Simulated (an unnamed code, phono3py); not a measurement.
# SrCl2 (Fm-3m): solver, mesh and scattering choices in phono3py, part 4 of 5

The second- and third-order constants of SrCl2 come from an earlier supercell run; what does phono3py make of them?

Experimental results on record:
- thermal conductivity 2.3 W/m/K near room temperature (given in “Predicting the lattice thermal conductivity of solids by solving the Boltzmann transport equation: AFLOW - AAPL an automated, accurate and efficient framework”, 2017, arXiv:1611.05481)

phono3py 4.10.0; DFT r2SCAN, scalar-relativistic, plane waves, PAW; phono3py on the unnamed code's force constants.

So far, κ at 300 K (W/m/K): step 2 (relaxation-time solution) 2.85; step 14 (boundary mean free path 100 micrometre) 2.85; step 15 (q-mesh of the transport sums 11×11×11, solver LBTE) 2.80; step 16 (solver RTA with coherences (SMM19)) 3.10; step 17 (delta function Gaussian, sigma 0.2 THz) 2.77.

### 18. Gaussian smearing, third order supercell 2×2×2, supercell 4×4×4 (run 2)

A Gaussian replaces the tetrahedron method for energy conservation; its width must match the mesh.

phono3py.yaml

```yaml
phono3py:
  version: "4.10.0"
  frequency_unit_conversion_factor: 15.633302
  symmetry_tolerance: 1.00000e-05

physical_unit:
  atomic_mass: "AMU"
  length: "angstrom"

space_group:
  type: "Fm-3m"
  number: 225
  Hall_symbol: "-F 4 2 3"

primitive_matrix:
- [  1.000000000000000,  0.000000000000000,  0.000000000000000 ]
- [  0.000000000000000,  1.000000000000000,  0.000000000000000 ]
- [  0.000000000000000,  0.000000000000000,  1.000000000000000 ]

supercell_matrix:
- [   2,   0,   0 ]
- [   0,   2,   0 ]
- [   0,   0,   2 ]

# [primitive_cell block left out]
unit_cell:
  lattice:
  - [     0.000000000000000,     3.497459018300000,     3.497459018300000 ] # a
  - [     3.497459018300000,     0.000000000000000,     3.497459018300000 ] # b
  - [     3.497459018300000,     3.497459018300000,     0.000000000000000 ] # c
  points:
  - symbol: Sr # 1
    coordinates: [  0.000000000000000,  0.000000000000000,  0.000000000000000 ]
    mass: 87.620000
    reduced_to: 1
  - symbol: Cl # 2
    coordinates: [  0.250000000000000,  0.250000000000000,  0.250000000000000 ]
    mass: 35.450000
    reduced_to: 2
  - symbol: Cl # 3
    coordinates: [  0.750000000000000,  0.750000000000000,  0.750000000000000 ]
    mass: 35.450000
    reduced_to: 3

# [supercell block left out]
phonon_supercell_matrix:
- [   4,   0,   0 ]
- [   0,   4,   0 ]
- [   0,   0,   4 ]

# [phonon_primitive_cell block left out]
# [phonon_supercell block left out]
nac:
  born_effective_charge:
  - # 1 (Sr)
    - [  2.459559572623427,  0.000000000000000,  0.000000000000000 ]
    - [  0.000000000000000,  2.459559572623427,  0.000000000000000 ]
    - [  0.000000000000000,  0.000000000000000,  2.459559572623427 ]
  - # 2 (Cl)
    - [ -1.229779786311714,  0.000000000000000,  0.000000000000000 ]
    - [  0.000000000000000, -1.229779786311714,  0.000000000000000 ]
    - [  0.000000000000000,  0.000000000000000, -1.229779786311714 ]
  - # 3 (Cl)
    - [ -1.229779786311714,  0.000000000000000,  0.000000000000000 ]
    - [  0.000000000000000, -1.229779786311714,  0.000000000000000 ]
    - [  0.000000000000000,  0.000000000000000, -1.229779786311714 ]
  dielectric_constant:
    - [  2.759717791830422,  0.000000000000000,  0.000000000000000 ]
    - [  0.000000000000000,  2.759717791830422,  0.000000000000000 ]
    - [  0.000000000000000,  0.000000000000000,  2.759717791830422 ]
  unit_conversion_factor: 14.399645
```

Started as:

```sh
> phono3py phono3py.yaml --mesh 15 15 15 --br --isotope --sigma 1 --ts 100 300 600
```

The log of the run:

```text
[banner, memory and clock lines left out]
Rust backend (phonors) using rayon (4 threads).
Running in phono3py.load mode.
Spglib version 2.8.0
----------------------------- General settings -----------------------------
Run mode: conductivity-RTA
HDF5 data compression filter: gzip
Crystal structure was read from "phono3py.yaml".
Supercell (dim): [2 2 2]
Phonon supercell (dim-fc2): [4 4 4]
Primitive matrix:
  [1. 0. 0.]
  [0. 1. 0.]
  [0. 0. 1.]
Spacegroup: Fm-3m (225)
Use -v option to watch primitive cell, unit cell, and supercell structures.
[...]
5.911   (   2.592    2.151    0.000)    3.368
   6.127   (   0.777   -1.843    0.000)    2.000
=================== End of collection of collisions ===================
----------- Thermal conductivity (W/m-k) for sigma=1.0 -----------
#  T(K)        xx         yy         zz         yz         xz         xy
  100.0       9.248      9.248      9.248     -0.000      0.000      0.000
  300.0       2.922      2.922      2.922     -0.000      0.000      0.000
  600.0       1.458      1.458      1.458     -0.000      0.000      0.000

Thermal conductivity related properties and sigma 1.0
were written into "kappa-m151515-s1.hdf5".
Summary of calculation was written in "phono3py.yaml".
```

Wall time 7.1 s (4 threads of Arm Neoverse V1, shared host); peak memory 0.64 GiB; 23 s of CPU time.

This step gave:

| Property | Result |
| --- | --- |
| κ at 300 K | 2.922 W/m/K |
| κ xx, yy, zz at 300 K | 2.922, 2.922, 2.922 W/m/K |

With a width of 1 THz κ at 300 K is 2.92 W/(m K), +2.6 % from the tetrahedron value.

For the κ at 300 K, step 17 gave 2.77 W/m/K; this run, with sigma 1 THz, gives 2.92 W/m/K (+6 %).

### 19. Two-phonon phase space, third order supercell 2×2×2, supercell 4×4×4

The two-phonon density of states counts the channels open to a mode, without matrix elements.

phono3py.yaml is that of step 18.

Started as:

```sh
> phono3py phono3py.yaml --mesh 17 17 17 --jdos --gp 0 --num-freq-points 80
```

The log of the run:

```text
[banner, memory and clock lines left out]
Rust backend (phonors) using rayon (4 threads).
Running in phono3py.load mode.
Spglib version 2.8.0
----------------------------- General settings -----------------------------
Run mode: jdos
HDF5 data compression filter: gzip
Crystal structure was read from "phono3py.yaml".
Supercell (dim): [2 2 2]
Phonon supercell (dim-fc2): [4 4 4]
Primitive matrix:
  [1. 0. 0.]
  [0. 1. 0.]
  [0. 0. 1.]
Spacegroup: Fm-3m (225)
Use -v option to watch primitive cell, unit cell, and supercell structures.
NAC parameters were read from "phono3py.yaml".
fc3 was read from "fc3.hdf5".
fc2 was read from "fc2.hdf5".
----------------------------- Force constants ------------------------------
Max drift of fc3: -0.00000000 (xzx) -0.00000000 (xzx) -0.00000000 (xxz)
Max drift of fc2: -0.00000000 (zz) -0.00000000 (zz)
--------------------------- Calculation settings ---------------------------
Non-analytical term correction (NAC): True
NAC unit conversion factor:  14.39964
BZ integration: Tetrahedron-method
Cutoff frequency: 0.01
Number of frequency sampling points: 80
Mesh sampling: [ 17 17 17 ]
Generating grid system ... [ 17 17 17 ]
  PRB 50, 13035(R) (1994), PRB 55, 10355 (1997)
  G-cutoff distance: 0.94, Number of G-points: 307, Lambda: 0.16
--------------------------------- Joint DOS ---------------------------------
Running harmonic phonon calculations...
======================= Grid point 0 (1/1) =======================
q-point: ( 0.00  0.00  0.00)
Number of triplets: 165
Frequency
  -0.000
  -0.000
   0.000
   4.180
   4.180
   4.180
   5.490
   5.490
   5.490
Tetrahedron method is used.
Calculations at 80 frequency points are divided into 8 batches.
1/8: [ 1  2  3  4  5  6  7  8  9 10]
2/8: [11 12 13 14 15 16 17 18 19 20]
3/8: [21 22 23 24 25 26 27 28 29 30]
4/8: [31 32 33 34 35 36 37 38 39 40]
5/8: [41 42 43 44 45 46 47 48 49 50]
6/8: [51 52 53 54 55 56 57 58 59 60]
7/8: [61 62 63 64 65 66 67 68 69 70]
8/8: [71 72 73 74 75 76 77 78 79 80]
JDOS is written into "jdos-m171717-g0.dat".
```

Elapsed: 1.4 s, on 4 threads; peak memory 0.64 GiB; 1.9 s of CPU time.

Table of joint density of states at Gamma by frequency; read off at these points:

```csv
frequency (THz),absorption class (1/THz),decay class (1/THz)
0.00,0,0
0.35,25.8,0.00480
0.52,22.0,0.0108
0.87,22.1,0.0463
1.21,26.5,0.106
1.38,24.2,0.132
1.90,17.6,0.254
2.42,16.1,0.420
2.77,13.0,0.568
3.29,13.9,0.878
3.81,10.7,1.42
4.33,2.91,2.54
4.67,1.75,3.70
5.19,0.612,4.98
5.71,0.291,10.3
6.06,0.167,10.5
6.57,0,11.9
7.09,0,13.0
7.61,0,14.6
7.96,0,15.4
8.48,0,13.0
9.00,0,12.8
9.34,0,17.3
9.86,0,11.6
10.38,0,8.36
10.90,0,7.12
11.25,0,5.14
11.77,0,4.34
12.28,0,1.25
12.80,0,0.327
13.15,0,0.175
13.67,0,0
```

The most distinct maxima of the joint density of states at Gamma (absorption class) lie at 0.35 and 1.21 THz, the highest at 1.21 THz.

### 20. Without the dipole term, third order supercell 2×2×2, supercell 4×4×4

Dropping the dipole term tests how much its part of the interpolation matters for κ.

phono3py.yaml is that of step 19.

Started as:

```sh
> phono3py phono3py.yaml --mesh 15 15 15 --br --isotope --nonac --ts 100 300 600
```

The log of the run:

```text
Rust backend (phonors) using rayon (4 threads).
Running in phono3py.load mode.
Spglib version 2.8.0
----------------------------- General settings -----------------------------
Run mode: conductivity-RTA
HDF5 data compression filter: gzip
Crystal structure was read from "phono3py.yaml".
Supercell (dim): [2 2 2]
Phonon supercell (dim-fc2): [4 4 4]
Primitive matrix:
  [1. 0. 0.]
  [0. 1. 0.]
  [0. 0. 1.]
Spacegroup: Fm-3m (225)
Use -v option to watch primitive cell, unit cell, and supercell structures.
fc3 was read from "fc3.hdf5".
fc2 was read from "fc2.hdf5".
----------------------------- Force constants ------------------------------
Max drift of fc3: -0.00000000 (xzx) -0.00000000 (xzx) -0.00000000 (xxz)
Max drift of fc2: -0.00000000 (zz) -0.00000000 (zz)
--------------------------- Calculation settings ---------------------------
BZ integration: Tetrahedron-method
Temperature:  100.0  300.0  600.0
Cutoff frequency: 0.01
Mesh sampling: [ 15 15 15 ]
Generating grid system ... [ 15 15 15 ]
fc3-r2q-transformation over three atoms: True
--------------------------- Phonon calculations ----------------------------
Running harmonic phonon calculations...
-------------------- Lattice thermal conductivity (RTA) --------------------
Running heat capacity calculations...
Running velocity calculations...
Running isotope scattering calculations with tetrahedron method...
======================= Grid point 0 (1/120) =======================
q-point: ( 0.00  0.00  0.00)
Boundary mean free path (millimeter): 1000.000
Mass variance parameters: 6.10e-05 5.83e-04 5.83e-04
Number of triplets: 120
Frequency     group velocity (x, y, z)     |gv|
  -0.000   (   0.000    0.000    0.000)    0.000
   0.000   (   0.000    0.000    0.000)    0.000
   0.000   (   0.000    0.000    0.000)    0.000
   4.180   (   0.000    0.000    0.000)    0.000
   4.180   (   0.000    0.000    0.000)    0.000
   4.180   (   0.000    0.000    0.000)    0.000
   5.490   (   0.000    0.000    0.000)    0.000
   5.490   (   0.000    0.000    0.000)    0.000
   5.490   (   0.000    0.000    0.000)    0.000
======================= Grid point 1 (2/120) =======================
q-point: ( 0.07  0.00  0.00)
Boundary mean free path (millimeter): 1000.000
Mass variance parameters: 6.10e-05 5.83e-04 5.83e-04
Number of triplets: 344
Frequency     group velocity (x, y, z)     |gv|
   0.419   ( -14.534   14.534   14.534)   25.174
   0.419   ( -14.534   14.534   14.534)   25.174
   0.688   ( -23.780   23.780   23.780)   41.188
   4.195   (  -0.982    0.982    0.982)    1.700
   4.195   (  -0.982    0.982    0.982)    1.700
   4.517   ( -21.322   21.322   21.322)   36.931
   5.474   (   1.126   -1.126   -1.126)    1.950
[...]
[117 grid points left out]
======================= Grid point 802 (120/120) =======================
q-point: (-0.27  0.47  0.20)
Boundary mean free path (millimeter): 1000.000
Mass variance parameters: 6.10e-05 5.83e-04 5.83e-04
Number of triplets: 904
Frequency     group velocity (x, y, z)     |gv|
[...]
2.556   (   1.356    8.131   -0.000)    8.244
   2.739   ( -12.164   -8.435   -0.000)   14.803
   3.413   (  -0.875   19.002   -0.000)   19.022
   3.588   (   0.838  -18.439    0.000)   18.458
   4.563   (   0.718   27.035   -0.000)   27.045
   4.822   (  -1.525  -25.006    0.000)   25.053
   5.912   (   2.858    1.534    0.000)    3.244
   6.122   (   1.286   -1.241    0.000)    1.787
=================== End of collection of collisions ===================
----------- Thermal conductivity (W/m-k) with tetrahedron method -----------
#  T(K)        xx         yy         zz         yz         xz         xy
  100.0       8.549      8.549      8.549     -0.000      0.000      0.000
  300.0       2.802      2.802      2.802     -0.000      0.000      0.000
  600.0       1.407      1.407      1.407     -0.000      0.000      0.000

Thermal conductivity related properties were written into
"kappa-m151515.hdf5".
Summary of calculation was written in "phono3py.yaml".
```

It took 11 s on 4 threads; peak memory 0.64 GiB; 38 s of CPU time.

Numbers from this step:

```
κ at 300 K            : 2.802 W/m/K
κ xx, yy, zz at 300 K : 2.802, 2.802, 2.802 W/m/K
```

W/m/K. Kappa, by row:

```csv
T (K),xx,yy,zz,yz,xz,xy
100,8.549,8.549,8.549,0,0,0
300,2.802,2.802,2.802,0,0,0
600,1.407,1.407,1.407,0,0,0
```

κ at 300 K goes from 2.85 to 2.80 W/(m K). Only the interpolation between the solved wavevectors changes, and the fewer these are, the more it matters.

### 21. A changed mass, third order supercell 2×2×2, supercell 4×4×4

Changing one mass at fixed force constants separates the effect of mass from that of bonding.

phono3py.yaml is that of step 20.

Started as:

```sh
> phono3py phono3py.yaml --mesh 15 15 15 --br --mass 87.620 17.725 17.725 --ts 100 300 600
```

The log of the run:

```text
[banner, memory and clock lines left out]
Rust backend (phonors) using rayon (4 threads).
Running in phono3py.load mode.
Spglib version 2.8.0
----------------------------- General settings -----------------------------
Run mode: conductivity-RTA
HDF5 data compression filter: gzip
Crystal structure was read from "phono3py.yaml".
Supercell (dim): [2 2 2]
Phonon supercell (dim-fc2): [4 4 4]
Primitive matrix:
  [1. 0. 0.]
  [0. 1. 0.]
  [0. 0. 1.]
Spacegroup: Fm-3m (225)
Use -v option to watch primitive cell, unit cell, and supercell structures.
NAC parameters were read from "phono3py.yaml".
fc3 was read from "fc3.hdf5".
fc2 was read from "fc2.hdf5".
----------------------------- Force constants ------------------------------
Max drift of fc3: -0.00000000 (xzx) -0.00000000 (xzx) -0.00000000 (xxz)
Max drift of fc2: -0.00000000 (zz) -0.00000000 (zz)
--------------------------- Calculation settings ---------------------------
Non-analytical term correction (NAC): True
NAC unit conversion factor:  14.39964
BZ integration: Tetrahedron-method
Temperature:  100.0  300.0  600.0
Cutoff frequency: 0.01
Mesh sampling: [ 15 15 15 ]
Generating grid system ... [ 15 15 15 ]
fc3-r2q-transformation over three atoms: True
--------------------------- Phonon calculations ----------------------------
  PRB 50, 13035(R) (1994), PRB 55, 10355 (1997)
  G-cutoff distance: 0.94, Number of G-points: 307, Lambda: 0.16
Running harmonic phonon calculations...
-------------------- Lattice thermal conductivity (RTA) --------------------
Running heat capacity calculations...
Running velocity calculations...
======================= Grid point 0 (1/120) =======================
q-point: ( 0.00  0.00  0.00)
Boundary mean free path (millimeter): 1000.000
Number of triplets: 120
Frequency     group velocity (x, y, z)     |gv|
  -0.000   (   0.000    0.000    0.000)    0.000
  -0.000   (   0.000    0.000    0.000)    0.000
  -0.000   (   0.000    0.000    0.000)    0.000
   5.209   (   0.000    0.000    0.000)    0.000
   5.209   (   0.000    0.000    0.000)    0.000
   5.209   (   0.000    0.000    0.000)    0.000
   7.764   (   0.000    0.000    0.000)    0.000
   7.764   (   0.000    0.000    0.000)    0.000
   7.764   (   0.000    0.000    0.000)    0.000
======================= Grid point 1 (2/120) =======================
q-point: ( 0.07  0.00  0.00)
Boundary mean free path (millimeter): 1000.000
Number of triplets: 344
Frequency     group velocity (x, y, z)     |gv|
   0.481   ( -16.538   16.538   16.538)   28.645
   0.481   ( -16.538   16.538   16.538)   28.645
   0.766   ( -26.502   26.502   26.502)   45.902
   5.236   (  -1.880    1.880    1.880)    3.256
   5.236   (  -1.880    1.880    1.880)    3.256
   7.738   (   1.791   -1.791   -1.791)    3.103
   7.741   (   1.587   -1.587   -1.587)    2.749
[...]
[117 grid points left out]
======================= Grid point 802 (120/120) =======================
q-point: (-0.27  0.47  0.20)
Boundary mean free path (millimeter): 1000.000
Number of triplets: 904
Frequency     group velocity (x, y, z)     |gv|
[...]
3.443   (  -1.898   21.488   -0.000)   21.572
   3.501   (  14.375   -7.057    0.000)   16.014
   3.768   ( -14.480   -4.032   -0.000)   15.031
   3.868   ( -16.101   -9.967   -0.000)   18.937
   6.378   (   0.902   39.117   -0.000)   39.128
   6.749   (  -2.345  -35.441    0.000)   35.519
   8.270   (   3.319    2.867    0.000)    4.385
   8.660   (   1.909   -2.494    0.000)    3.140
=================== End of collection of collisions ===================
----------- Thermal conductivity (W/m-k) with tetrahedron method -----------
#  T(K)        xx         yy         zz         yz         xz         xy
  100.0       9.785      9.785      9.785     -0.000      0.000      0.000
  300.0       2.972      2.972      2.972     -0.000      0.000      0.000
  600.0       1.481      1.481      1.481     -0.000      0.000      0.000

Thermal conductivity related properties were written into
"kappa-m151515.hdf5".
Summary of calculation was written in "phono3py.yaml".
```

Run time: 9.1 s. Hardware: 4 threads; peak memory 0.64 GiB.

This step gave:

```yaml
kappa_at_300_k: 2.972 W/m/K
kappa_xx_yy_zz_at_300_k: 2.972, 2.972, 2.972 W/m/K
```

W/m/K. Kappa, by row:

```csv
T (K),xx,yy,zz,yz,xz,xy
100,9.785,9.785,9.785,0,0,0
300,2.972,2.972,2.972,0,0,0
600,1.481,1.481,1.481,0,0,0
```

Without isotope scattering in either run, κ at 300 K goes from 2.88 to 2.97 W/(m K).

(Continued in part 5 of 5.)

[Logs are printed without paths, hosts, clocks, repeated set-up lines and the standing remarks that a program may print on its own settings, such as how far it seeks lower states.]

[Hosts, paths, dates, database ids (printed as entryN), source tags and the programs' standing remarks are cut or masked in the printed files.]

[A step with changed settings may run another functional than the one named; its input shows which.]
